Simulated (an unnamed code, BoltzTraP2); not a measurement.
# AlP: band edges, effective masses and transport, part 2 of 3

Wanted: the gap, valleys, effective masses and constant-relaxation-time transport of AlP.

unnamed code; DFT LDA, scalar-relativistic, plane waves, PAW.

So far, gap on the ground-state mesh (eV): step 2 (a first look on a coarse mesh) 1.80; step 3 (relaxation) 1.83; step 4 (tight relaxation) 1.83. The relaxed cell has a = 3.835, c = 6.299 Å (conventional setting).

### Step 5. Bands over the whole zone

Transport needs the bands over the whole zone. They are solved at fixed density on 18×18×10 points, with empty bands.

File input.yaml:

```yaml
crystal:
  lattice:
    - [3.8347485795, -2.865e-07, 0.0]
    - [-1.9173740416, 3.3209898302, 0.0]
    - [0.0, 0.0, 6.2986331728]
  atoms:
    - { symbol: Al, position: [0.3333333333, 0.6666666667, 0.0001397083] }
    - { symbol: Al, position: [0.6666666667, 0.3333333333, 0.5001397083] }
    - { symbol: P, position: [0.3333333333, 0.6666666667, 0.3748602917] }
    - { symbol: P, position: [0.6666666667, 0.3333333333, 0.8748602917] }
kpoints:
  mp_grid: { grid: [9, 9, 4] }
  band_path:
    path:
      - [[0.0, 0.0, 0.0], [0.5, 0.0, 0.0], [0.33333333, 0.33333333, 0.0], [0.0, 0.0, 0.0], [0.0, 0.0, 0.5], [0.5, 0.0, 0.5], [0.33333333, 0.33333333, 0.5], [0.0, 0.0, 0.5]]
      - [[0.5, 0.0, 0.5], [0.5, 0.0, 0.0]]
      - [[0.33333333, 0.33333333, 0.5], [0.33333333, 0.33333333, 0.0]]
    npoints: 8
hamiltonian:
  xc: lda
scf:
  occupations: { method: gaussian, width: 0.01 }
  n_extra_bands: 10
output:
  eigenvalues: true
  boltztrap: { nscf_kmesh: [18, 18, 10] }
checkpoint:
  read: start.run
  write: ck
  compress: false
  write_wavefunctions: false
  write_every: 100000
```

Command:

```bash
dft run input.yaml --threads 2 --pin off --max-ram 5120MiB --backend cpu --events-out ev --progress --plain --runs-dir out
```

Numbers of over 12 decimals in the logs are rounded to 6 here.

The log of the run:

```text
[...]
Crystal: 4 atoms, lattice volume = 80.214 Å³
Basis set: ecut = 420 eV, 1569 PW (Γ)
Bands: 18, of which v1, the nominal top of the filled ones, is band 8 counted from 1 (7 counted from 0)
Symmetry: 12 space group operations
[...]
k-points: 36 of 324 (time reversal used)
[...]
SCF iter   6: F=-2480.071121 eV  HF=-2480.071121 eV  |F-HF|=4.55e-13  |Δ(HF+E_count)|=  9.09e-13  Δρ=7.47e-9  dr2=2.65e-14  ethr=1.00e-12  ⟨swp⟩=2.1  Hψ=2375  notcnv=0
SCF 1 converged in 6 iterations: F = -2480.071121 eV  dr2 = 2.65e-14
[...]
NSCF: frozen V_eff on 75 k-points
[...]
SCF converged after 6 iterations
Free energy (F): -2480.071121 eV
[...]
Internal energy: -2480.071121 eV  (E = F + TS)
E sigma→0 (E₀):  -2480.071121 eV
Fermi energy:    6.024522 eV
[...]
--- Band table (eV; the first three rows and the last of 36) ---
  k-point 0: bands = [... 4 lower, 4.1645, 4.9870, 5.1113, 5.1113, 7.4485, 8.3521, 9.2828, 9.2828, ... 6 higher]
  k-point 1: bands = [... 4 lower, 4.2815, 4.2815, 4.9460, 4.9460, 7.6662, 8.9942, 9.3897, 9.3897, ... 6 higher]
  k-point 2: bands = [... 4 lower, 4.5901, 4.5901, 4.5901, 4.5901, 8.2787, 8.2787, 9.7978, 9.7978, ... 6 higher]
  k-point 35: bands = [... 4 lower, 1.5366, 1.5366, 3.8464, 3.8464, 8.1166, 8.1166, 9.6913, 9.6913, ... 6 higher]
```

Wall time 11 s (2 threads of Intel Xeon Platinum 8375C at 2.90GHz (Ice Lake), shared host); peak memory 0.45 GiB; 21 s of CPU time.

Electronic bands along the path, in eV, zero at the Fermi level of the run; v1 is the highest filled band, c1 the lowest empty one:

| point | v4 | v3 | v2 | v1 | c1 | c2 | c3 | c4 |
| --- | --- | --- | --- | --- | --- | --- | --- | --- |
| Γ | -1.86 | -1.04 | -0.91 | -0.91 | 1.42 | 2.33 | 3.26 | 3.26 |
| halfway | -3.43 | -2.63 | -1.67 | -1.37 | 1.61 | 3.15 | 3.46 | 4.02 |
| M | -4.53 | -3.15 | -3.04 | -1.78 | 0.87 | 2.35 | 3.00 | 3.73 |
| halfway | -4.53 | -3.94 | -3.13 | -2.71 | 1.70 | 2.53 | 4.20 | 4.41 |
| K | -5.16 | -3.60 | -3.60 | -3.44 | 1.12 | 5.15 | 5.20 | 5.20 |
| halfway | -3.98 | -3.09 | -1.94 | -1.83 | 2.70 | 3.02 | 3.61 | 3.77 |
| Γ | -1.86 | -1.04 | -0.91 | -0.91 | 1.42 | 2.33 | 3.26 | 3.26 |
| halfway | -1.74 | -1.74 | -1.08 | -1.08 | 1.64 | 2.97 | 3.37 | 3.37 |
| A | -1.43 | -1.43 | -1.43 | -1.43 | 2.25 | 2.25 | 3.77 | 3.77 |
| halfway | -2.93 | -2.93 | -2.10 | -2.10 | 2.01 | 2.01 | 3.81 | 3.81 |
| L | -2.62 | -2.62 | -2.59 | -2.59 | 1.26 | 1.26 | 2.25 | 2.25 |
| halfway | -3.73 | -3.73 | -2.30 | -2.30 | 1.85 | 1.85 | 3.28 | 3.28 |
| H | -4.49 | -4.49 | -2.18 | -2.18 | 2.09 | 2.09 | 3.67 | 3.67 |
| halfway | -2.94 | -2.94 | -2.62 | -2.62 | 2.65 | 2.65 | 3.96 | 3.96 |
| A | -1.43 | -1.43 | -1.43 | -1.43 | 2.25 | 2.25 | 3.77 | 3.77 |
| jump to L | -2.62 | -2.62 | -2.59 | -2.59 | 1.26 | 1.26 | 2.25 | 2.25 |
| halfway | -3.82 | -3.00 | -2.50 | -2.06 | 1.09 | 1.28 | 3.07 | 3.69 |
| M | -4.53 | -3.15 | -3.04 | -1.78 | 0.87 | 2.35 | 3.00 | 3.73 |
| jump to H | -4.49 | -4.49 | -2.18 | -2.18 | 2.09 | 2.09 | 3.67 | 3.67 |
| halfway | -4.98 | -3.82 | -2.90 | -2.90 | 1.90 | 3.25 | 3.25 | 5.04 |
| K | -5.16 | -3.60 | -3.60 | -3.44 | 1.12 | 5.15 | 5.20 | 5.20 |

The path shows an indirect gap of 1.79 eV (valence top at Γ, conduction bottom at M). The least direct gap is 2.34 eV.

### Step 6. Locating the extrema

An extremum need not lie on a mesh point. Small steps around each candidate give slope and curvature, and a Newton step moves towards the true extremum.

input.yaml, the sections that differ from step 5:

```yaml
kpoints:
  mp_grid: { grid: [9, 9, 4] }
output:
  eigenvalues: true
  eigenstates:
    kpoints:
      - [0.0, -0.5, 0.4]
      - [0.030441117, -0.515220557, 0.4]
      - [-2.0e-09, -0.473637218, 0.4]
      - [0.0, -0.5, 0.45]
      - [0.021525119, -0.492121257, 0.4]
      - [0.021525122, -0.52940386, 0.4]
      - [0.02152512, -0.510762559, 0.435355339]
      - [0.02152512, -0.510762559, 0.364644661]
      - [-2.0e-09, -0.481358698, 0.435355339]
      - [-2.0e-09, -0.481358698, 0.364644661]
      - [-0.030441117, -0.484779443, 0.4]
      - [2.0e-09, -0.526362782, 0.4]
      - [0.0, -0.5, 0.35]
      - [-0.021525119, -0.507878743, 0.4]
      - [-0.021525122, -0.47059614, 0.4]
      - [-0.02152512, -0.489237441, 0.364644661]
      - [-0.02152512, -0.489237441, 0.435355339]
      - [2.0e-09, -0.518641302, 0.364644661]
      - [2.0e-09, -0.518641302, 0.435355339]
# crystal, hamiltonian, scf, checkpoint: as in step 5
```

The log of the run:

```text
[...]
Crystal: 4 atoms, lattice volume = 80.214 Å³
Basis set: ecut = 420 eV, 1569 PW (Γ)
Bands: 18, of which v1, the nominal top of the filled ones, is band 8 counted from 1 (7 counted from 0)
Symmetry: 12 space group operations
[...]
k-points: 36 of 324 (time reversal used)
[...]
SCF iter   6: F=-2480.071121 eV  HF=-2480.071121 eV  |F-HF|=4.55e-13  |Δ(HF+E_count)|=  9.09e-13  Δρ=7.47e-9  dr2=2.65e-14  ethr=1.00e-12  ⟨swp⟩=2.1  Hψ=2375  notcnv=0
SCF 1 converged in 6 iterations: F = -2480.071121 eV  dr2 = 2.65e-14
[...]
SCF converged after 6 iterations
Free energy (F): -2480.071121 eV
[...]
Internal energy: -2480.071121 eV  (E = F + TS)
E sigma→0 (E₀):  -2480.071121 eV
Fermi energy:    6.024522 eV
[...]
--- Band table (eV; the first three rows and the last of 36) ---
  k-point 0: bands = [... 4 lower, 4.1645, 4.9870, 5.1113, 5.1113, 7.4485, 8.3521, 9.2828, 9.2828, ... 6 higher]
  k-point 1: bands = [... 4 lower, 4.2815, 4.2815, 4.9460, 4.9460, 7.6662, 8.9942, 9.3897, 9.3897, ... 6 higher]
  k-point 2: bands = [... 4 lower, 4.5901, 4.5901, 4.5901, 4.5901, 8.2787, 8.2787, 9.7978, 9.7978, ... 6 higher]
  k-point 35: bands = [... 4 lower, 1.5366, 1.5366, 3.8464, 3.8464, 8.1166, 8.1166, 9.6913, 9.6913, ... 6 higher]
```

Wall time 3.2 s (2 threads); peak memory 0.41 GiB.

### Step 7. Locating the extrema

input.yaml, the sections that differ from step 6:

```yaml
output:
  eigenvalues: true
  eigenstates:
    kpoints:
      - [0.0, -0.5, 0.368338481]
      - [0.010147039, -0.505073519, 0.368338481]
      - [-1.0e-09, -0.491212406, 0.368338481]
      - [0.0, -0.5, 0.385005148]
      - [0.00717504, -0.497373752, 0.368338481]
      - [0.007175041, -0.509801287, 0.368338481]
      - [0.00717504, -0.50358752, 0.380123594]
      - [0.00717504, -0.50358752, 0.356553368]
      - [-1.0e-09, -0.493786233, 0.380123594]
      - [-1.0e-09, -0.493786233, 0.356553368]
      - [-0.010147039, -0.494926481, 0.368338481]
      - [1.0e-09, -0.508787594, 0.368338481]
      - [0.0, -0.5, 0.351671814]
      - [-0.00717504, -0.502626248, 0.368338481]
      - [-0.007175041, -0.490198713, 0.368338481]
      - [-0.00717504, -0.49641248, 0.356553368]
      - [-0.00717504, -0.49641248, 0.380123594]
      - [1.0e-09, -0.506213767, 0.356553368]
      - [1.0e-09, -0.506213767, 0.380123594]
# crystal, kpoints, hamiltonian, scf, checkpoint: as in step 6
```

The log of the run:

```text
[...]
Crystal: 4 atoms, lattice volume = 80.214 Å³
Basis set: ecut = 420 eV, 1569 PW (Γ)
Bands: 18, of which v1, the nominal top of the filled ones, is band 8 counted from 1 (7 counted from 0)
Symmetry: 12 space group operations
[...]
k-points: 36 of 324 (time reversal used)
[...]
--- Band table (eV; the first three rows and the last of 36) ---
  k-point 0: bands = [... 4 lower, 4.1645, 4.9870, 5.1113, 5.1113, 7.4485, 8.3521, 9.2828, 9.2828, ... 6 higher]
  k-point 1: bands = [... 4 lower, 4.2815, 4.2815, 4.9460, 4.9460, 7.6662, 8.9942, 9.3897, 9.3897, ... 6 higher]
  k-point 2: bands = [... 4 lower, 4.5901, 4.5901, 4.5901, 4.5901, 8.2787, 8.2787, 9.7978, 9.7978, ... 6 higher]
  k-point 35: bands = [... 4 lower, 1.5366, 1.5366, 3.8464, 3.8464, 8.1166, 8.1166, 9.6913, 9.6913, ... 6 higher]
[key lines of the parts left out:]
SCF converged after 6 iterations
Free energy (F): -2480.071121 eV
Fermi energy:    6.024522 eV
```

The job ended after 3.1 s (2 threads; peak memory 0.41 GiB).

### Step 8. Effective masses

The curvature is taken from levels at small steps around each extremum, in 13 directions and at two step lengths.

input.yaml, the sections that differ from step 7:

```yaml
output:
  eigenvalues: true
  eigenstates:
    kpoints:
      - [0.0, -0.5, 0.0]
      - [0.004882554, -0.502441276, 0.0]
      - [0.0, -0.495771584, 0.0]
      - [0.0, -0.5, 0.008019669]
      - [0.003452486, -0.498736302, 0.0]
      - [0.003452487, -0.504716184, 0.0]
      - [0.003452487, -0.501726243, 0.005670762]
      - [0.003452487, -0.501726243, -0.005670762]
      [... 204 more points cut here ...]
# crystal, kpoints, hamiltonian, scf, checkpoint: as in step 7
```

The log of the run:

```text
[...]
Crystal: 4 atoms, lattice volume = 80.214 Å³
Basis set: ecut = 420 eV, 1569 PW (Γ)
Bands: 18, of which v1, the nominal top of the filled ones, is band 8 counted from 1 (7 counted from 0)
Symmetry: 12 space group operations
[...]
k-points: 36 of 324 (time reversal used)
[...]
SCF iter   6: F=-2480.071121 eV  HF=-2480.071121 eV  |F-HF|=4.55e-13  |Δ(HF+E_count)|=  9.09e-13  Δρ=7.47e-9  dr2=2.65e-14  ethr=1.00e-12  ⟨swp⟩=2.1  Hψ=2375  notcnv=0
SCF 1 converged in 6 iterations: F = -2480.071121 eV  dr2 = 2.65e-14
[...]
SCF converged after 6 iterations
Free energy (F): -2480.071121 eV
[...]
Internal energy: -2480.071121 eV  (E = F + TS)
E sigma→0 (E₀):  -2480.071121 eV
Fermi energy:    6.024522 eV
[...]
--- Band table (eV; the first three rows and the last of 36) ---
  k-point 0: bands = [... 4 lower, 4.1645, 4.9870, 5.1113, 5.1113, 7.4485, 8.3521, 9.2828, 9.2828, ... 6 higher]
  k-point 1: bands = [... 4 lower, 4.2815, 4.2815, 4.9460, 4.9460, 7.6662, 8.9942, 9.3897, 9.3897, ... 6 higher]
  k-point 2: bands = [... 4 lower, 4.5901, 4.5901, 4.5901, 4.5901, 8.2787, 8.2787, 9.7978, 9.7978, ... 6 higher]
  k-point 35: bands = [... 4 lower, 1.5366, 1.5366, 3.8464, 3.8464, 8.1166, 8.1166, 9.6913, 9.6913, ... 6 higher]
```

Run time: 9.2 s. Hardware: 2 threads; peak memory 0.42 GiB.

Numbers from this step:

```yaml
gap: 1.786 eV
least_direct_gap_at_the_extrema: 2.337 eV
```

Principal masses from central differences at 0.008 and 0.03 1/Å; none where several bands meet, where no mass tensor could be fitted or where the gap at the point is too small for a parabola; further search points (duplicates, points on the flank of a listed extremum, points without a mass tensor) are left out. Band extrema:

```
      band  point      k1      k2  k3  valleys in the zone  degeneracy  E - E_VBM (eV)  direct gap there (eV)  m1 (m_e)  m2 (m_e)  m3 (m_e)  DOS mass of one valley (m_e)  conductivity mass (m_e)  non-parabolicity (1/eV)
conduction      M       0    -0.5   0                    3           1           1.786                  2.657     0.132      1.02      1.02                         0.516                    0.314                        -
conduction      K  0.3333  0.3333   0                    2           1           2.034                  4.556     0.276     0.468     0.468                         0.393                     0.38                        -
   valence      Γ       0       0   0                    1           2               0                  2.337         -         -         -                             -                        -                        -
```

Cartesian directions of the cell. Directional masses, by row:

| band | point | branch from the edge | offset from the edge (eV) | m along 100 (m_e) | m along 010 (m_e) | m along 001 (m_e) | m along 110 (m_e) | m along 101 (m_e) | m along 011 (m_e) | m along 111 (m_e) |
| --- | --- | --- | --- | --- | --- | --- | --- | --- | --- | --- |
| conduction | M | 1 | 0 | 0.132 | 1.02 | 1.02 | 0.233 | 0.233 | 1.02 | 0.314 |
| conduction | K | 1 | 0 | 0.469 | 0.469 | 0.276 | 0.468 | 0.347 | 0.347 | 0.38 |
| valence | Γ | 1 | 0 | 1.65 | 1.68 | 1.31 | 1.66 | 1.47 | 1.47 | 1.53 |
| valence | Γ | 2 | 0 | 0.18 | 0.18 | 1.31 | 0.18 | 0.317 | 0.317 | 0.253 |

Band alignment, in eV, zero at the valence-band maximum:

|  | energy (eV) |
| --- | --- |
| conduction M | 1.79 |
| conduction general | 1.94 |
| conduction K | 2.04 |
| valence Γ | 0.00 |
| valence Γ | 0.00 |

The refined gap is 1.786 eV, 41 meV under the value on the ground-state mesh, which misses an extremum.

(Continued in part 3 of 3.)

[Launcher and loader lines and one remark on files are left out of these logs.]

[Logs are printed without paths, hosts, clocks, repeated set-up lines and the standing remarks that a program may print on its own settings, such as how far it seeks lower states.]

[Hosts, paths, dates, database ids (printed as entryN), source tags and the programs' standing remarks are cut or masked in the printed files.]
